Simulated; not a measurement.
**AlN (P6_3mc): Ca_Al-Bi_N, q = −2**

How does the lattice of AlN (P6_3mc) respond to Ca_Al-Bi_N at charge −2, and which states lie at the filling edge? The model is a cell of 72 host atoms with 1 Al and 1 N taken out and 1 Ca and 1 Bi put in.

Method: plane-wave PAW DFT, r2SCAN; relaxation and single points of a defect supercell at fixed charge in a uniform background.

### Step 1. Set-up

The cell holds 72 atoms: 35 Al, 35 N, 1 Bi and 1 Ca. Cell: a = 9.320 Å, b = 9.320 Å, c = 9.956 Å, α = 90.0°, β = 90.0°, γ = 120.0°. It derives from AlN (space group P6_3mc). Nearest the centre at fractional (0.333, 0.500, 0.470): Ca34 at 0.94 Å, Bi11 at 0.94 Å, Al9 at 2.37 Å, N40 at 2.37 Å, Al2 at 2.39 Å, N43 at 2.39 Å, N35 at 2.39 Å, Al10 at 2.39 Å. The cell carries charge −2.

Coordinates:

```xyz
72
Lattice="9.3196 0.0000 0.0000 -4.6598 8.0710 0.0000 0.0000 0.0000 9.9565" Properties=species:S:1:pos:R:3 pbc="T T T"
Al    1.5533    0.8968    2.4852
Al    0.0000    1.7936    4.9743
N     1.5533    0.8968    4.3848
N     0.0000    1.7936    1.8957
Al    1.5533    0.8968    7.4634
Al    0.0000    1.7936    9.9525
N     1.5533    0.8968    9.3631
N     0.0000    1.7936    6.8739
Al    0.0000    3.5871    2.4852
Al   -1.5533    4.4839    4.9743
Bi    0.0000    3.5871    4.3848
N    -1.5533    4.4839    1.8957
Al    0.0000    3.5871    7.4634
Al   -1.5533    4.4839    9.9525
N     0.0000    3.5871    9.3631
N    -1.5533    4.4839    6.8739
Al   -1.5533    6.2774    2.4852
Al   -3.1065    7.1742    4.9743
N    -1.5533    6.2774    4.3848
N    -3.1065    7.1742    1.8957
Al   -1.5533    6.2774    7.4634
Al   -3.1065    7.1742    9.9525
N    -1.5533    6.2774    9.3631
N    -3.1065    7.1742    6.8739
Al    4.6598    0.8968    2.4852
Al    3.1065    1.7936    4.9743
N     4.6598    0.8968    4.3848
N     3.1065    1.7936    1.8957
Al    4.6598    0.8968    7.4634
Al    3.1065    1.7936    9.9525
N     4.6598    0.8968    9.3631
N     3.1065    1.7936    6.8739
Al    3.1065    3.5871    2.4852
Ca    1.5533    4.4839    4.9743
N     3.1065    3.5871    4.3848
N     1.5533    4.4839    1.8957
Al    3.1065    3.5871    7.4634
Al    1.5533    4.4839    9.9525
N     3.1065    3.5871    9.3631
N     1.5533    4.4839    6.8739
Al    1.5533    6.2774    2.4852
Al    0.0000    7.1742    4.9743
N     1.5533    6.2774    4.3848
N     0.0000    7.1742    1.8957
Al    1.5533    6.2774    7.4634
Al    0.0000    7.1742    9.9525
N     1.5533    6.2774    9.3631
N     0.0000    7.1742    6.8739
Al    7.7663    0.8968    2.4852
Al    6.2130    1.7936    4.9743
N     7.7663    0.8968    4.3848
N     6.2130    1.7936    1.8957
Al    7.7663    0.8968    7.4634
Al    6.2130    1.7936    9.9525
N     7.7663    0.8968    9.3631
N     6.2130    1.7936    6.8739
Al    6.2130    3.5871    2.4852
Al    4.6598    4.4839    4.9743
N     6.2130    3.5871    4.3848
N     4.6598    4.4839    1.8957
Al    6.2130    3.5871    7.4634
Al    4.6598    4.4839    9.9525
N     6.2130    3.5871    9.3631
N     4.6598    4.4839    6.8739
Al    4.6598    6.2774    2.4852
Al    3.1065    7.1742    4.9743
N     4.6598    6.2774    4.3848
N     3.1065    7.1742    1.8957
Al    4.6598    6.2774    7.4634
Al    3.1065    7.1742    9.9525
N     4.6598    6.2774    9.3631
N     3.1065    7.1742    6.8739
```

Screening for the image-charge correction: ε∞ = (4.49, 4.49, 4.72), ε0 = (8.15, 8.15, 9.65), computed on the host (DFPT, PBEsol, on the r2SCAN cell), and a cell off the functional's own equilibrium shifts the ionic part.

The cell's shortest repeat is 9.3 Å.

Spin is on, and the cell's moment is fixed at 1 μB.

### Step 2. Relaxation, r2SCAN

Random displacements of about 0.05 Å break the site symmetry at the start, so that the relaxation can reach a distorted minimum if there is one. Forces are taken at one point at (¼, ¼, ¼). The cell holds 2 electrons more than the neutral one, with a uniform background that keeps it neutral on the whole. The electron count is odd, so at least one spin is unpaired; this run locks the moment at 1 μB.

Input file qm2_M1.relax/input.yaml:

```yaml
crystal:
  lattice:
    - [3.10652185, 3.0e-08, 0.0]
    - [-1.55326095, 2.69032682, 0.0]
    - [0.0, 0.0, 4.97823886]
  atoms:
    - { symbol: Al, position: [0.66666667, 0.33333333, 0.49920333] }
    - { symbol: Al, position: [0.33333333, 0.66666667, 0.99920333] }
    - { symbol: "N", position: [0.66666667, 0.33333333, 0.88079667] }
    - { symbol: "N", position: [0.33333333, 0.66666667, 0.38079667] }
  supercell: [3, 3, 2]
  defects:
    - { substitution: { at: 33, symbol: Ca } }
    - { substitution: { at: 10, symbol: Bi } }
total_charge: -2
basis:
  ecutwfc: 500
  xc_grid: 2
hamiltonian:
  xc: r2scan
  pseudopotentials: { kind: paw, paw: { folder: soft_1 } }
kpoints:
  mp_grid: { grid: [1, 1, 1], shift: [0.25, 0.25, 0.25] }
magnetization:
  spin_polarized: true
  initial_magnetization: 1
  spin_locking: { lock_magnetization: hard }
scf:
  occupations: { method: fixed }
  max_iter: 60
output:
  forces: true
  charged_corrections:
    epsilon: [4.49, 4.49, 4.72]
    static_epsilon: [8.15, 8.15, 9.65]
    defect_position: [0.333333, 0.5, 0.47]
relax:
  f_tol: 0.02
  max_steps: 80
  random_displacement: { amplitude: 0.05, seed: 9303 }
checkpoint:
  write: "../qm2_M1.relax.run"
  compress: false
  write_wavefunctions: true
  write_every: 100000
```

Launch:

```bash
dft run input.yaml --threads 4 --pin off --max-ram 7536MiB --backend cpu --events-out ev --progress --plain --runs-dir out
```

Numbers of over 12 decimals in the logs are rounded to 6 here.

Output:

```text
[... repeated set-up lines and file paths are left out, and long positions are rounded to six places ...]
Warning: This run holds its total moment fixed (magnetization.spin_locking.lock_magnetization: hard) and mixes its density by anderson or broyden (scf.mixing.algorithm, typed or taken by auto). [...]
Engine: dft, aarch64-unknown-linux-gnu
Pseudopotentials: kind: paw
Pseudopotential: Al, paw, valence charge 3, recommended cutoff 500 eV (meta_gga), soft_1/Al.paw
Pseudopotential: N, paw, valence charge 5, recommended cutoff 500 eV (meta_gga), soft_1/N.paw
Pseudopotential: Bi, paw, valence charge 15, recommended cutoff 500 eV (meta_gga), soft_1/Bi.paw
Pseudopotential: Ca, paw, valence charge 10, recommended cutoff 500 eV (meta_gga), soft_1/Ca.paw
Functional definition: r2SCAN
  parameter k0 = 0.174
  parameter k1 = 0.065
  parameter a1 = 4.9479
  exchange = r2scan_x(k0 = k0, k1 = k1, a1 = a1)
  correlation = r2scan_c
Crystal: 72 atoms, lattice volume = 748.907 Å³
Basis set: ecut = 500 eV, 18913 PW (Γ), exchange–correlation on 144×144×150 points (8 copies of the dense FFT grid, shifted against one another)
Bands: 226, of which v1, the nominal top of the filled ones, is band 154 counted from 1 (153 counted from 0)
Symmetry: 1 space group operations
k-points: 1
Non-local potential: Al, projectors of the file, l = 0: 2, l = 1: 2, l = 2: 1
Non-local potential: N, projectors of the file, l = 0: 2, l = 1: 2, l = 2: 1
Non-local potential: Bi, projectors of the file, l = 0: 2, l = 1: 2, l = 2: 2, l = 3: 1
Non-local potential: Ca, projectors of the file, l = 0: 3, l = 1: 2, l = 2: 2
PAW form: soft (Blöchl's): semilocal exchange-correlation on the pseudo side does not see the compensation charge
PAW frozen core: Al, regenerated for the run's functional (the file was generated under x = pbe(κ = 0.804, μ = 0.219515), c = pbe(β = 0.066725))
PAW frozen core: N, regenerated for the run's functional (the file was generated under x = pbe(κ = 0.804, μ = 0.219515), c = pbe(β = 0.066725))
PAW frozen core: Bi, regenerated for the run's functional (the file was generated under x = pbe(κ = 0.804, μ = 0.219515), c = pbe(β = 0.066725))
PAW frozen core: Ca, regenerated for the run's functional (the file was generated under x = pbe(κ = 0.804, μ = 0.219515), c = pbe(β = 0.066725))
PAW one-centre angular grid: Al, 302 points (default); XC on 160 Gauss nodes
PAW one-centre angular grid: N, 302 points (default); XC on 160 Gauss nodes
PAW one-centre angular grid: Bi, 590 points (default); XC on 160 Gauss nodes
PAW one-centre angular grid: Ca, 302 points (default); XC on 160 Gauss nodes
Initial density: superposition of atomic densities (chi_scale 0.1, normalization cell, long waves kept (reshape's long-wave potential 0.49 eV rms))
Starting moments: Σ|m| = 1 μB on 72 of 72 sites
Initial wavefunctions: pseudopotential atomic-orbital guess
Functional: x = r2scan, c = r2scan; τ floored in thin density (d = 2e-4 eV/Å³)
SCF iter   1: F=—  HF=-46716.063048 eV  |F-HF|=—  |Δ(HF+E_count)|=         —  Δρ=6.65e-2 (↑6.65e-2 ↓6.34e-2)  dr2=2.09e2  dr2_τ=4.84e0  dr2_m=2.82e-1  M=1.000 μB ∫|m|=1.013 μB  β_m=1.20  ethr=3.10e-3  ⟨swp⟩=8.0  Hψ=2248  notcnv=0  defer=138
preconditioner: auto → Resta (q_TF=auto, 2.351 Å⁻¹)  ε∞=3.4  [insulator: Δε(μ)=0.057 eV  Ē_g=14.978 eV  n_scr=162 (ndim 8)  ℏωp=23.1 eV  f_vac=0.000  ε∞_Penn≈3.4]
spin=Collinear: Resta preconditioning applied to the charge; magnetization (m = ρ↑ − ρ↓) channel mixes plain (no charge-response kernel on spin).
SCF iter   2: F=—  HF=-46677.667987 eV  |F-HF|=—  |Δ(HF+E_count)|=    3.84e1  Δρ=3.54e-2 (↑3.44e-2 ↓3.54e-2)  dr2=5.37e1  dr2_τ=4.46e-1  dr2_m=3.17e-1  M=1.000 μB ∫|m|=1.025 μB  β_m=1.20  ethr=3.10e-3  ⟨swp⟩=7.5  Hψ=1292  notcnv=0  defer=140  κ⁻¹=1.0e0(r=1)
SCF iter   3: F=—  HF=-46671.806355 eV  |F-HF|=—  |Δ(HF+E_count)|=    5.86e0  Δρ=1.86e-2 (↑1.86e-2 ↓1.86e-2)  dr2=8.56e0  dr2_τ=9.26e-2  dr2_m=1.78e-1  M=1.000 μB ∫|m|=1.251 μB  β_m=1.20  ethr=3.10e-3  ⟨swp⟩=7.0  Hψ=828  notcnv=0  defer=140  κ⁻¹=1.1e-1(r=2)
SCF iter   4: F=—  HF=-46672.466086 eV  |F-HF|=—  |Δ(HF+E_count)|=   6.60e-1  Δρ=1.24e-2 (↑1.24e-2 ↓1.22e-2)  dr2=2.52e0  dr2_τ=3.30e-2  dr2_m=1.27e-2  M=1.000 μB ∫|m|=1.198 μB  β_m=1.20  ethr=2.79e-3  ⟨swp⟩=4.5  Hψ=642  notcnv=0  defer=140  κ⁻¹=1.3e-2(r=3)
SCF iter   5: F=—  HF=-46672.594245 eV  |F-HF|=—  |Δ(HF+E_count)|=   1.28e-1  Δρ=5.63e-3 (↑5.43e-3 ↓5.63e-3)  dr2=5.61e-1  dr2_τ=8.33e-3  dr2_m=4.11e-3  M=1.000 μB ∫|m|=1.154 μB  β_m=1.20  ethr=8.22e-4  ⟨swp⟩=3.5  Hψ=446  notcnv=0  defer=141  κ⁻¹=3.7e-3(r=4)
SCF iter   6: F=—  HF=-46672.640255 eV  |F-HF|=—  |Δ(HF+E_count)|=   4.60e-2  Δρ=1.87e-3 (↑1.87e-3 ↓1.86e-3)  dr2=1.28e-1  dr2_τ=9.40e-4  dr2_m=7.72e-4  M=1.000 μB ∫|m|=1.131 μB  β_m=1.20  ethr=1.83e-4  ⟨swp⟩=4.0  Hψ=485  notcnv=0  defer=142  κ⁻¹=6.6e-4(r=5)
SCF iter   7: F=—  HF=-46672.650197 eV  |F-HF|=—  |Δ(HF+E_count)|=   9.94e-3  Δρ=7.06e-4 (↑6.58e-4 ↓7.06e-4)  dr2=1.05e-2  dr2_τ=1.43e-4  dr2_m=5.35e-4  M=1.000 μB ∫|m|=1.122 μB  β_m=1.20  ethr=4.16e-5  ⟨swp⟩=6.0  Hψ=551  notcnv=0  defer=141  κ⁻¹=1.8e-4(r=6)
SCF iter   8: F=—  HF=-46672.657545 eV  |F-HF|=—  |Δ(HF+E_count)|=   7.35e-3  Δρ=4.10e-4 (↑4.10e-4 ↓3.96e-4)  dr2=4.66e-3  dr2_τ=4.25e-5  dr2_m=1.24e-4  M=1.000 μB ∫|m|=1.124 μB  β_m=1.20  ethr=3.43e-6  ⟨swp⟩=5.5  Hψ=588  notcnv=0  defer=141  κ⁻¹=2.3e-5(r=7)
SCF iter   9: F=—  HF=-46672.657936 eV  |F-HF|=—  |Δ(HF+E_count)|=   3.91e-4  Δρ=2.91e-4 (↑2.91e-4 ↓2.80e-4)  dr2=1.85e-3  dr2_τ=2.04e-5  dr2_m=9.87e-6  M=1.000 μB ∫|m|=1.127 μB  β_m=1.20  ethr=1.52e-6  ⟨swp⟩=4.5  Hψ=683  notcnv=0  defer=143  κ⁻¹=3.7e-6(r=8)
SCF iter  10: F=—  HF=-46672.658156 eV  |F-HF|=—  |Δ(HF+E_count)|=   2.20e-4  Δρ=1.35e-4 (↑1.31e-4 ↓1.35e-4)  dr2=3.54e-4  dr2_τ=4.51e-6  dr2_m=5.81e-6  M=1.000 μB ∫|m|=1.129 μB  β_m=1.20  ethr=6.03e-7  ⟨swp⟩=4.5  Hψ=628  notcnv=0  defer=141  κ⁻¹=4.1e-6(r=8)
SCF iter  11: F=—  HF=-46672.658282 eV  |F-HF|=—  |Δ(HF+E_count)|=   1.27e-4  Δρ=4.92e-5 (↑4.73e-5 ↓4.92e-5)  dr2=6.51e-5  dr2_τ=5.57e-7  dr2_m=1.76e-6  M=1.000 μB ∫|m|=1.128 μB  β_m=1.20  ethr=1.15e-7  ⟨swp⟩=3.0  Hψ=649  notcnv=0  defer=141  κ⁻¹=9.1e-6(r=8)
SCF iter  12: F=—  HF=-46672.658299 eV  |F-HF|=—  |Δ(HF+E_count)|=   1.69e-5  Δρ=2.10e-5 (↑2.08e-5 ↓2.10e-5)  dr2=1.32e-5  dr2_τ=1.09e-7  dr2_m=1.69e-7  M=1.000 μB ∫|m|=1.128 μB  β_m=1.20  ethr=2.12e-8  ⟨swp⟩=2.5  Hψ=616  notcnv=0  defer=141  κ⁻¹=7.4e-6(r=8)
[...]
relax step   9: F+E_penalty+E_count = -46700.27981079 eV  Δ(F+E_penalty+E_count) = -3.194e-3 eV  max|allowed force component| = 3.954e-2 eV/Å  Δτ_max = 0.0083 Å  (7 SCF iters, dr2 threshold 7.59e-7 eV, accepted)
relax step  10: F+E_penalty+E_count = -46700.28063232 eV  Δ(F+E_penalty+E_count) = -8.215e-4 eV  max|allowed force component| = 2.246e-2 eV/Å  Δτ_max = 0.0090 Å  (8 SCF iters, accepted)
SCF iter   1: F=—  HF=-46700.281121 eV  |F-HF|=—  |Δ(HF+E_count)|=         —  Δρ=7.39e-5 (↑7.39e-5 ↓7.33e-5)  dr2=2.16e-4  dr2_τ=2.31e-4  dr2_m=5.23e-7  M=1.000 μB ∫|m|=1.110 μB  β_m=1.20  ethr=6.08e-7  ⟨swp⟩=5.0  Hψ=898  notcnv=0  defer=141
SCF iter   2: F=—  HF=-46700.281334 eV  |F-HF|=—  |Δ(HF+E_count)|=   2.13e-4  Δρ=5.38e-5 (↑5.38e-5 ↓5.36e-5)  dr2=1.06e-4  dr2_τ=5.83e-7  dr2_m=1.73e-8  M=1.000 μB ∫|m|=1.110 μB  β_m=1.20  ethr=7.03e-8  ⟨swp⟩=2.0  Hψ=775  notcnv=0  defer=141  κ⁻¹=1.0e0(r=1)
SCF iter   3: F=—  HF=-46700.281329 eV  |F-HF|=—  |Δ(HF+E_count)|=   5.53e-6  Δρ=2.66e-5 (↑2.64e-5 ↓2.66e-5)  dr2=2.03e-5  dr2_τ=1.74e-7  dr2_m=1.04e-8  M=1.000 μB ∫|m|=1.110 μB  β_m=1.20  ethr=3.46e-8  ⟨swp⟩=2.0  Hψ=624  notcnv=0  defer=133  κ⁻¹=1.3e-1(r=2)
SCF iter   4: F=—  HF=-46700.280777 eV  |F-HF|=—  |Δ(HF+E_count)|=   5.51e-4  Δρ=1.17e-5 (↑1.16e-5 ↓1.17e-5)  dr2=2.74e-6  dr2_τ=3.49e-8  dr2_m=3.12e-9  M=1.000 μB ∫|m|=1.110 μB  β_m=1.20  ethr=6.62e-9  ⟨swp⟩=2.0  Hψ=626  notcnv=0  defer=133  κ⁻¹=2.6e-3(r=3)
SCF iter   5: F=—  HF=-46700.280778 eV  |F-HF|=—  |Δ(HF+E_count)|=   2.16e-7  Δρ=3.97e-6 (↑3.97e-6 ↓3.96e-6)  dr2=3.46e-7  dr2_τ=4.27e-9  dr2_m=2.22e-9  M=1.000 μB ∫|m|=1.110 μB  β_m=1.20  ethr=8.92e-10  ⟨swp⟩=2.0  Hψ=626  notcnv=0  defer=133  κ⁻¹=3.5e-4(r=4)
SCF iter   6: F=-46700.280778 eV  HF=-46700.280778 eV  |F-HF|=1.31e-8  |Δ(HF+E_count)|=   7.77e-8  Δρ=1.66e-6 (↑1.64e-6 ↓1.66e-6)  dr2=5.81e-8  dr2_τ=7.46e-10  dr2_m=3.55e-10  M=1.000 μB ∫|m|=1.110 μB  ethr=3.26e-11  ⟨swp⟩=3.5  Hψ=1075  notcnv=0
SCF 11 converged in 6 iterations: F = -46700.280778 eV  dr2 = 5.81e-8
relax step  11: F+E_penalty+E_count = -46700.28077759 eV  Δ(F+E_penalty+E_count) = -1.453e-4 eV  max|allowed force component| = 1.591e-2 eV/Å  Δτ_max = 0.0034 Å  (6 SCF iters, accepted)
NSCF: frozen V_eff on 1 k-points
the band table was solved once a step of the walk had ended and its energy, with any forces and stress, was formed, with the checks that follow a solve (2397 applications of the Hamiltonian). They found nothing against the state; [...]
iter 1 solved again at ethr=1.89e-11 eV; its pass at ethr=3.10e-3 eV (dr2=5.82e-8 eV) is discarded
SCF iter   1: F=—  HF=-46700.280778 eV  |F-HF|=—  |Δ(HF+E_count)|=         —  Δρ=1.66e-6 (↑1.64e-6 ↓1.66e-6)  dr2=5.81e-8  dr2_τ=7.45e-10  dr2_m=3.55e-10  M=1.000 μB ∫|m|=1.110 μB  β_m=1.20  ethr=1.89e-11  ⟨swp⟩=1.0  Hψ=1254  notcnv=0
SCF iter   2: F=-46700.280778 eV  HF=-46700.280778 eV  |F-HF|=1.09e-8  |Δ(HF+E_count)|=   9.79e-9  Δρ=1.20e-6 (↑1.20e-6 ↓1.20e-6)  dr2=3.08e-8  dr2_τ=3.44e-10  dr2_m=1.19e-11  M=1.000 μB ∫|m|=1.110 μB  ethr=1.89e-11  ⟨swp⟩=2.5  Hψ=768  notcnv=0
SCF 12 converged in 2 iterations: F = -46700.280778 eV  dr2 = 3.08e-8
NSCF: frozen V_eff on 1 k-points
the band table was solved once a step of the walk had ended and its energy, with any forces and stress, was formed, with the checks that follow a solve (1583 applications of the Hamiltonian). They found nothing against the state; [...]
SCF converged after 2 iterations
Stability not checked: this state was not tested for a lower state beside it, because the mixer in use, unlike msr1, does not test its closes by its own steps (another_mixer; see scf.mixing.algorithm and scf.lower_state_search)
Magnetization: 1.0000 μB (154.0000 up, 153.0000 down)
Absolute magnetization: 1.1149 μB (∫|ρ↑−ρ↓|, with the PAW one-centre terms)
Spin contamination: 0.0035 ħ² per cell (⟨S²⟩ above its minimum at these occupations)
Per-site moments (μB) at R_I (Å): [(0.00109124, 0.767082), (0.033887, 0.770424), (0.054516, 0.758542), [... 69 left out ...]
Free energy (F): -46700.280778 eV
Harris-Foulkes:  -46700.280778 eV  (|F-HF|=1.09e-8)
Internal energy: -46700.280778 eV  (E = F + TS)
E sigma→0 (E₀):  -46700.280778 eV
Fermi energy:    11.207331 (↑ 11.207331, ↓ 9.838915) eV
--- Per-component energies (eV) ---
  E_band       = 360.098829
  E_kinetic    = 6128.631754
  E_local      = -9494.359508  (includes V_loc(G=0)·N_el)
  E_nonlocal   = 2038.954405
  E_hartree    = 3599.112765
  E_xc         = -3677.014847
  E_vxc        = -4501.372749  (∫ρ·V_xc dr)
  E_paw        = -32747.186771  (= ΣΔE_a)
  E_vpaw       = -1252.198384  (= ΣTr[D̂ρ^β])
  E_aug_tail   = 0.000331  (compensation charges beyond the density's cutoff)
  E_vtau       = 242.218649  (kinetic-family band-sum trace: ∫τ·v_τ [+ j·A + Jᵃ·Aᵃ] dr)
  E_ewald      = -12545.935052
  E_core_change = -2.483855  (= ΣΔE_core)
  E_smearing   = -0.000000  (= −TS)
  E_closure    = 0.000000  (closes the sum)
  E_deformation_potential = -36.057952  (in the stress; not in F)
  Σ components = -46700.280778   (vs F -46700.280778, Δ=0.00e0)
--- Forces (eV/Å), atoms counted from 1 ---
  atom   1  Al     0.00217706    -0.00033026     0.00078124
  atom   2  Al     0.00101707     0.00165326     0.00374378
  [... 6 atoms left out ...]
  atom   9  Al     0.00021986     0.00117951     0.01574199
  atom  10  Al    -0.00159925     0.00376625     0.00193473
  atom  11  Bi     0.00203181     0.00094913    -0.00319230
  [... 1 atom left out ...]
  atom  13  Al     0.00168000     0.00113737     0.00949888
  [... 20 atoms left out ...]
  atom  34  Ca    -0.00399209    -0.00133587     0.00369190
  atom  35  N      0.00135254    -0.00061030    -0.00362738
  atom  36  N     -0.00099038    -0.00157192    -0.00573492
  [... 3 atoms left out ...]
  atom  40  N      0.00006510     0.00026363    -0.00208575
  [... 2 atoms left out ...]
  atom  43  N      0.00109756     0.00190993    -0.00125423
  [... 29 atoms left out ...]
  max |Σ_I F_I| component: 1.23e-2 eV/Å
--- Charged-cell corrections in eV (Makov–Payne, q = -2.000 e, ε = [8.150, 8.150, 9.650]) ---
  F (periodic)     = -46700.280778  (uncorrected; the corrections below are reported, never added to it)
  E_corr1          = +1.051110  (monopole, q²α_M/2ε̄L, of the cell on which ε is isotropic)
  F Makov-Payne    = -46699.229668  (F + E_corr1; no measured alignment; for a localised charge, not one spread in a band: unchecked)
  no potential alignment in this run, which stands beside a crystal: run the host's input off dft write-host-input, and read the two finished runs by dft place-levels (neither reads a slab, a wire or a sheet, whose cell leaves a vacuum)
--- Band table (eV) ---
  k-point 0 ↑: bands = ["-30.9917", "-12.1232", "-11.8796", "-11.8585", [... 218 left out ...] "18.4934", "18.5770", "18.6860", "18.7963"]
  k-point 0 ↓: bands = ["-30.9917", "-12.1231", "-11.8797", "-11.8586", [... 218 left out ...] "18.5391", "18.6020", "18.7080", "18.8250"]
--- Relaxed structure (11 steps of the walk, 11 accepted, 0 SCFs on fresh bases) ---
  F+E_penalty+E_count = -46700.28077759 eV   max|allowed force component| = 1.591e-2 eV/Å
  atoms:
    - { symbol: Al, position: [0.219087, 0.109520, 0.247398] }
    - { symbol: Al, position: [0.089067, 0.172814, 0.518081] }
    [... 6 atoms left out ...]
    - { symbol: Al, position: [0.227684, 0.446101, 0.193412] }
    - { symbol: Al, position: [0.101431, 0.573376, 0.513735] }
    - { symbol: Bi, position: [0.269027, 0.459597, 0.442165] }
    [... 1 atom left out ...]
    - { symbol: Al, position: [0.216766, 0.442319, 0.748141] }
    [... 20 atoms left out ...]
    - { symbol: Ca, position: [0.567413, 0.619995, 0.548197] }
    - { symbol: N, position: [0.578621, 0.426717, 0.425089] }
    - { symbol: N, position: [0.458796, 0.561718, 0.165952] }
    [... 3 atoms left out ...]
    - { symbol: N, position: [0.446136, 0.556075, 0.753806] }
    [... 2 atoms left out ...]
    - { symbol: N, position: [0.587404, 0.823947, 0.427890] }
    [... 29 atoms left out ...]
```

The job ended after 6 min (4 threads of Arm Neoverse V1, shared host; peak memory 2.8 GiB).

Relaxation path:

| step | energy less that of the first step (eV) | largest force component (eV/Å) |
| --- | --- | --- |
| 1 | 0.0000 | 22.8568 |
| 2 | -13.8244 | 11.2480 |
| 3 | -22.0213 | 5.3074 |
| 4 | -26.0248 | 1.8017 |
| 5 | -26.9508 | 0.7630 |
| 6 | -27.4379 | 0.6579 |
| 7 | -27.5982 | 0.2651 |
| 8 | -27.6183 | 0.0855 |
| 9 | -27.6215 | 0.0395 |
| 10 | -27.6223 | 0.0225 |
| 11 | -27.6225 | 0.0159 |

The atoms that moved most (Å, from the sites as typed, ahead of the random displacement, the mean shift of all atoms taken out):

```csv
atom,dx,dy,dz,length
Ca34,0.844,0.528,0.482,1.106
N40,0.011,0.012,0.630,0.630
Al9,0.041,0.021,-0.561,0.563
Al2,0.023,-0.391,0.182,0.432
N43,0.080,0.381,-0.126,0.409
Bi11,0.364,0.130,0.016,0.387
N35,0.296,-0.135,-0.154,0.360
Al38,0.027,0.018,-0.273,0.275
```

The largest force component ends at 0.0159 eV/Å, within the tolerance of 0.02 eV/Å. The energy fell by 27.62 eV, counted from the randomly displaced start.

The atoms nearest to the centre after the run:

| atom | distance (Å) |
| --- | --- |
| Bi11 | 0.593 |
| Ca34 | 2.044 |
| Al10 | 2.609 |
| N35 | 2.730 |
| N43 | 2.784 |
| Al2 | 2.787 |
| Al9 | 2.883 |
| Al13 | 2.925 |
| N40 | 2.969 |

[end of part 1 of 2]

[Logs are printed without paths, hosts, clocks, repeated set-up lines and the standing remarks that a program may print on its own settings, such as how far it seeks lower states.]

[Hosts, paths, dates, database ids (printed as entryN), source tags and the programs' standing remarks are cut or masked in the printed files.]

[A defect's name tells the site on which it was built; relaxed atoms can leave that site.]

[For some hosts the program warned that the k-mesh of the response run may be too coarse for force constants and the static dielectric constant; such warnings are not shown here.]
